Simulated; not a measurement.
# The substitutional impurity Sb_Ga in GaN (P6_3mc) at charge 0, part 2 of 2

Wanted: the geometry of Sb_Ga at charge 0 in GaN (P6_3mc), and the states that it brings. We take a cell of 72 host atoms with 1 Ga taken out and 1 Sb put in.

Plane-wave PAW DFT, r2SCAN; relaxation and single points of a defect supercell.

So far. Step 2 (Relaxation, r2SCAN): Among the bonds that opened: N40–Sb34 1.95 to 2.66 Å.

## 3. Single point on the relaxed structure

Level of this step: plane-wave PAW DFT, r2SCAN; single point of a neutral defect supercell on the structure relaxed with r2SCAN; PAW set soft_1.

Defect states can disperse in a cell of this size, so the energy is taken again at a 2×2×2 shifted mesh, on the relaxed structure. This run also reports how far each state near the gap is spread.

The sampling is now a 2×2×2 shifted mesh.

q0.point/input.yaml

```yaml
crystal:
  checkpoint: "../q0.relax.run"
  host: checkpoint
basis:
  ecutwfc: 500
  xc_grid: 2
hamiltonian:
  xc: r2scan
  pseudopotentials: { kind: paw, paw: { folder: soft_1 } }
kpoints:
  mp_grid: { grid: [2, 2, 2], shift: [0.5, 0.5, 0.5] }
scf:
  occupations: { method: fermi_dirac, width: 0.01 }
  max_iter: 60
output:
  forces: true
  eigenvalues: true
  charged_corrections:
    epsilon: [5.83, 5.83, 6.02]
    static_epsilon: [10.1, 10.1, 11.19]
    defect_position: [0.444444, 0.555556, 0.499553]
  eigenstates: { localisation: true }
  populations: true
  band_densities: [{ bands: [v1, v1] }, { bands: [c1, c1] }]
  write_density: true
  write_potential: true
  volumetric_format: npy
checkpoint:
  read: "../q0.relax.run"
  write: "../q0.point.run"
  compress: false
  write_wavefunctions: false
  write_every: 100000
```

Command:

```console
$ dft run input.yaml --threads 4 --pin off --max-ram 15073MiB --backend cpu --events-out ev --progress --plain --runs-dir out
```

Numbers of over 12 decimals in the logs are rounded to 6 here.

The log of the run:

```text
[...]
crystal.checkpoint: the structure is that of <dir>, a `relax` run, at its step 11: its result, under r2scan at a charge of 0 e; 72 atoms read, 0 with a starting moment; crystal.structure_sha256 for this input is
[...]
Crystal: 72 atoms, lattice volume = 818.845 Å³
Basis set: ecut = 500 eV, 20899 PW (Γ), exchange–correlation on 144×144×160 points (8 copies of the dense FFT grid, shifted against one another)
Bands: 397, of which v1, the nominal top of the filled ones, is band 325 counted from 1 (324 counted from 0)
Symmetry: 1 space group operations
[...]
k-points: 4 of 8 (time reversal used)
[...]
Stability of the state it starts from, as read at its close in the unpolarized treatment: not read negative (Ritz values of 1 − χ₀K, real part plus size of imaginary part, from 1.0 to 1.3, by its mixing steps under no symmetry)
[...]
SCF iter   8: F=-153053.910930 eV  HF=-153053.910930 eV  |F-HF|=2.33e-9  |Δ(HF+E_count)|=   1.26e-8  Δρ=9.48e-7  dr2=5.46e-9  dr2_τ=3.57e-10  ethr=1.54e-11  ⟨swp⟩=9.0  Hψ=9760  notcnv=0
SCF 1 converged in 8 iterations: F = -153053.910930 eV  dr2 = 5.46e-9
[...]
SCF converged after 8 iterations
Free energy (F): -153053.910930 eV
[...]
Internal energy: -153053.910930 eV  (E = F + TS)
E sigma→0 (E₀):  -153053.910930 eV
Fermi energy:    12.087960 eV
[...]
--- Forces (eV/Å), atoms counted from 1 ---
  atom   1  Ga    -0.01723904    -0.00724517     0.00075224
  atom   2  Ga    -0.01588669    -0.02489450    -0.01671631
  [... 8 atoms left out ...]
  atom  11  N      0.05042478     0.02971094     0.01510300
  [... 14 atoms left out ...]
  atom  26  Ga     0.01726863    -0.02471011     0.00074915
  [... 7 atoms left out ...]
  atom  34  Sb     0.00470313     0.00896946    -0.03103505
  atom  35  N     -0.01895167     0.00728252     0.01928331
  [... 4 atoms left out ...]
  atom  40  N     -0.05321221     0.02373615     0.07927077
  [... 1 atom left out ...]
  atom  42  Ga     0.00000197     0.00032397    -0.00685352
  atom  43  N      0.00853732    -0.04458960     0.01161991
  [... 14 atoms left out ...]
  atom  58  Ga     0.03158081     0.01236445     0.00211199
  [... 7 atoms left out ...]
  atom  66  Ga     0.01548986     0.02241218    -0.01525829
  [... 6 atoms left out ...]
  max |Σ_I F_I| component: 2.86e-3 eV/Å
--- Band table (eV) ---
[...]
[... further k-points left out ...]
--- Löwdin populations: 72 sites ---
  site symbol       q [e]
     0     Ga     12.1473
     1     Ga     12.1716
  [... 8 atoms left out ...]
    10      N      5.8430
  [... 14 atoms left out ...]
    25     Ga     12.1711
  [... 7 atoms left out ...]
    33     Sb     13.6478
    34      N      5.8432
  [... 4 atoms left out ...]
    39      N      5.8751
  [... 1 atom left out ...]
    41     Ga     12.1709
    42      N      5.8427
  [... 14 atoms left out ...]
    57     Ga     12.1708
  [... 7 atoms left out ...]
    65     Ga     12.1712
  [... 6 atoms left out ...]
  spilling = 0.001835 (of n_electrons = 650.000000)
--- Band densities, each state counted as filled ---
  window                                       electrons  max residual (eV)  cut levels
  bands: [v1, v1]                               2.000000             1.4e-9           0
  bands: [c1, c1]                               2.000000             8.8e-5           0
```

Elapsed: 3.6 min, on 4 threads of Arm Neoverse V1, shared host; peak memory 7.2 GiB; 14 min of CPU time.

Under r2SCAN at a 2×2×2 shifted mesh the largest force component on this structure is 0.08 eV/Å.

States next to the filling edge at the first k-point, on the run's own zero (eigenstates.tsv). The participation number counts the atoms that a state is spread over, of 72; bands count from 0.

| spin | band | energy (eV) | occupation | participation | largest share on | share |
| --- | --- | --- | --- | --- | --- | --- |
| both | 319 | 9.096 | 2.00 | 44.1 | N20 | 0.04 |
| both | 320 | 9.151 | 2.00 | 36.4 | N47 | 0.08 |
| both | 321 | 9.188 | 2.00 | 38.9 | N15 | 0.06 |
| both | 322 | 9.386 | 2.00 | 40.9 | N39 | 0.06 |
| both | 323 | 9.436 | 2.00 | 31.0 | N39 | 0.08 |
| both | 324 | 11.172 | 2.00 | 6.0 | N40 | 0.34 |
| both | 325 | 13.390 | 0.00 | 30.3 | Sb34 | 0.13 |
| both | 326 | 13.716 | 0.00 | 12.7 | Sb34 | 0.23 |
| both | 327 | 13.887 | 0.00 | 33.1 | Sb34 | 0.13 |
| both | 328 | 14.428 | 0.00 | 45.2 | Sb34 | 0.08 |
| both | 329 | 14.514 | 0.00 | 56.2 | Sb34 | 0.06 |

Under r2SCAN at the first k-point of a 2×2×2 shifted mesh, the highest filled state is spread over 6 of 72 atoms, and the lowest empty one, 2.22 eV above it, is spread over 30 of 72 atoms.

Valence electrons by atom (Löwdin), nearest atoms first, with the excess over far atoms of the same element, which can also hold differences between inequivalent host sites (the log counts sites from 0):

| atom | distance from the centre (Å) | electrons | excess |
| --- | --- | --- | --- |
| Sb34 | 0.07 | 13.648 | - |
| N35 | 2.06 | 5.843 | 0.020 |
| N43 | 2.06 | 5.843 | 0.019 |
| N11 | 2.08 | 5.843 | 0.020 |
| N40 | 2.73 | 5.875 | 0.052 |
| Ga66 | 3.19 | 12.171 | 0.024 |
| Ga58 | 3.19 | 12.171 | 0.024 |
| Ga26 | 3.20 | 12.171 | 0.024 |

Smooth density of the highest filled band in the ac plane at fractional y = 0.556, through the centre, with atoms of Ga and N and Sb within 0.45 Å of it.

Ten steps, logarithmic in the rise over the least value, from '_' (-0.58 × 1e-1 Å⁻³) to '@' (8.28 × 1e-1 Å⁻³), each cell a mean:
```
======================++++============================
======================================================
====================++++++++==========================
====================**####**++========================
====================**%%@@##++========================
====================++##%%**==========================
==================++**@@@@%%++========================
====================++****++==========================
======================================================
==================++++++++++++++======================
==================++**++++****++======================
==================++++--__==++========================
======================================================
======================================================
======================================================
======================================================
======================================================
======================================================
======================================================
======================================================
======================================================
======================================================
======================================================
========================++============================
```
Columns run along a (9.5 Å), rows up along c (10.4 Å). Atoms in or near the plane, at fractional coordinates: Ga at (0.11, 0.50), N at (0.11, 0.19), Ga at (0.11, 0.00), N at (0.11, 0.69), Sb at (0.44, 0.51), N at (0.44, 0.18), Ga at (0.44, 0.98), N at (0.44, 0.76), Ga at (0.78, 0.50), N at (0.78, 0.19), Ga at (0.78, 0.00), N at (0.78, 0.69).

Smooth density of the lowest empty band in the ac plane at fractional y = 0.556, through the centre, with atoms of Ga and N and Sb within 0.45 Å of it.

Values in units of 1e-2 Å⁻³, 13 rows by 16 columns, each cell a mean:
```
 0.1  0.1  0.1  0.0  0.1  0.0  0.1  0.0  0.1  0.0  0.0  0.1  0.0  0.1  0.1  0.1
 0.1  0.1  0.1  0.1  0.0  0.0  0.1  0.2  0.1  0.0  0.1  0.1  0.1  0.1  0.1  0.1
 0.2  0.1  0.1  0.1  0.2  0.2  1.4  2.2  0.6  0.1  0.2  0.1  0.1  0.1  0.3  0.4
 0.1  1.4  0.9  0.1  0.2  0.1  0.6  0.8  0.3  0.1  0.1  0.2  1.5  0.6  0.2  0.3
 0.1  1.4  0.9  0.1  0.3  0.4  0.3  0.3  0.4  0.5  0.3  0.3  1.8  0.8  0.1  0.1
 0.2  0.1  0.2  0.3  0.4  1.0  1.0  1.0  1.3  1.2  0.6  0.3  0.2  0.2  0.2  0.2
 0.2 -0.2  0.0  0.2  0.1  0.4  0.7  1.4  0.7  0.7  0.3  0.3 -0.2  0.2  0.1  0.1
 0.1  0.3  0.4  0.2  0.1  0.1  0.3  0.2  0.3  0.1  0.2  0.2  0.3  0.2  0.0  0.0
 0.1  0.1  0.2  0.2  0.2  0.2  0.2  0.2  0.2  0.2  0.2  0.1  0.1  0.1  0.1  0.1
 0.1  0.5  0.3  0.1  0.3  0.1  0.2  0.3  0.1  0.2  0.2  0.1  0.4  0.2  0.1  0.2
 0.2  1.7  1.1  0.1  0.1  0.1  1.1  1.9  0.4  0.1  0.1  0.2  1.5  0.9  0.0  0.1
 0.1  0.2  0.2  0.1  0.1  0.1  0.2  0.3  0.1  0.1  0.1  0.1  0.2  0.1  0.1  0.2
 0.2  0.0  0.0  0.1  0.1  0.1  0.1  0.1  0.1  0.1  0.1  0.1 -0.1  0.1  0.2  0.2
```
Columns run along a (9.5 Å), rows up along c (10.4 Å). Atoms in or near the plane, at fractional coordinates: Ga at (0.11, 0.50), N at (0.11, 0.19), Ga at (0.11, 0.00), N at (0.11, 0.69), Sb at (0.44, 0.51), N at (0.44, 0.18), Ga at (0.44, 0.98), N at (0.44, 0.76), Ga at (0.78, 0.50), N at (0.78, 0.19), Ga at (0.78, 0.00), N at (0.78, 0.69).

Valence density in the ac plane at fractional y = 0.556, through the centre, with atoms of Ga and N and Sb within 0.45 Å of it. It is the smooth field of the valence electrons, not physical close to the nuclei.

Ten steps, logarithmic in the rise over the least value, from '_' (0 e/Å³) to '@' (33 e/Å³), each cell a mean:
```
..--##%%++::........==%%@@**::........--##%%++::......
....::::............::++**--............::::::........
____________________........______________________....
____________________..::::::..________________________
__________________..::====--::..______________________
....::::::........::--++++==::..........::::::........
..--======::........::====--::........--======::......
..--==++==::..______....::..________..--++++==::..____
..::--==--..__________....__________..::--==--..______
__..::::....________..::::::..________..::::..________
__::==++--..______..--++**++::..______::==++--..______
..==%%@@**::______::++##%%**--..____..==%%@@**::..____
..--##%%++::........==**##++::........--##%%**::......
....::--::............::--::............::--::........
______________....______________....______________..__
______________________________________________________
______________________________________________________
....::::::..............::..............::::::........
..--======::........--====--::........--======::......
..--++++==::..____..--++++==::..____..--==++==::..____
..::--==--..______..::====--..______..::--==--..______
__..::::..__________..::::..__________..::::::..______
__::==++--..________..::::..__________::==++--..______
..==@@@@**::..____..--**%%++..______..==%%@@##::..____
```
Columns run along a (9.5 Å), rows up along c (10.4 Å). Atoms in or near the plane, at fractional coordinates: Ga at (0.11, 0.50), N at (0.11, 0.19), Ga at (0.11, 0.00), N at (0.11, 0.69), Sb at (0.44, 0.51), N at (0.44, 0.18), Ga at (0.44, 0.98), N at (0.44, 0.76), Ga at (0.78, 0.50), N at (0.78, 0.19), Ga at (0.78, 0.00), N at (0.78, 0.69).

From the caveats of place-levels on the r2SCAN run of this state at a 2×2×2 shifted mesh, each cut to its opening words:

- charge 0: its displacements don't fall off away from the defect: farther atoms stand 0.031 Å off the host's places

## 4. Results

```yaml
charge: 0
total_moment: none, the run has no spin polarisation
energy_gained_in_the_first_finished_relaxation_of_this_state_as_set_up: 4.34 eV, from the randomly displaced start
largest_displacement_from_the_ideal_sites: 0.78 Å
neighbours_of_sb34: N 2.10, N 2.10, N 2.10, N 2.66, Ga 3.20, Ga 3.20, Ga 3.20, Ga 3.20, Ga 3.20, Ga 3.20, Ga 3.23, Ga 3.23, Ga 3.23 Å
move_of_sb34_off_its_site: 0.07 Å
highest_filled_state_at_the_first_k_point: spread over 6 of 72 atoms
lowest_empty_state_at_the_first_k_point: 2.22 eV above it, spread over 30 of 72 atoms
```

At charge 0 the cell relaxes by 4.34 eV from its start (a figure that depends in part on that start) in its first finished relaxation; after the last one (r2SCAN) atoms stand up to 0.78 Å from the ideal sites; at the first k-point the highest filled state is spread over 6 of 72 atoms and the lowest empty one lies 2.22 eV above it. place-levels (r2SCAN) holds charge 0 at 0 μB, and puts (+1/0) at 2.17 eV and (0/−1) at 2.75 eV (with band filling) above the valence top, with a gap of 2.35 eV. The energy fell by 4.345 eV from the randomly displaced start; against the sites as typed, N40 ends farthest off, by 0.78 Å, once the mean shift is taken out. Limits: r2SCAN makes the gap too small and tends to spread out bound carriers; spin–orbit coupling, which can matter with heavy atoms, is left out.

[Logs are printed without paths, hosts, clocks, repeated set-up lines and the standing remarks that a program may print on its own settings, such as how far it seeks lower states.]

[Hosts, paths, dates, database ids (printed as entryN), source tags and the programs' standing remarks are cut or masked in the printed files.]

[A defect's name tells the site on which it was built; relaxed atoms can leave that site.]

[For some hosts the program warned that the k-mesh of the response run may be too coarse for force constants and the static dielectric constant; such warnings are not shown here.]
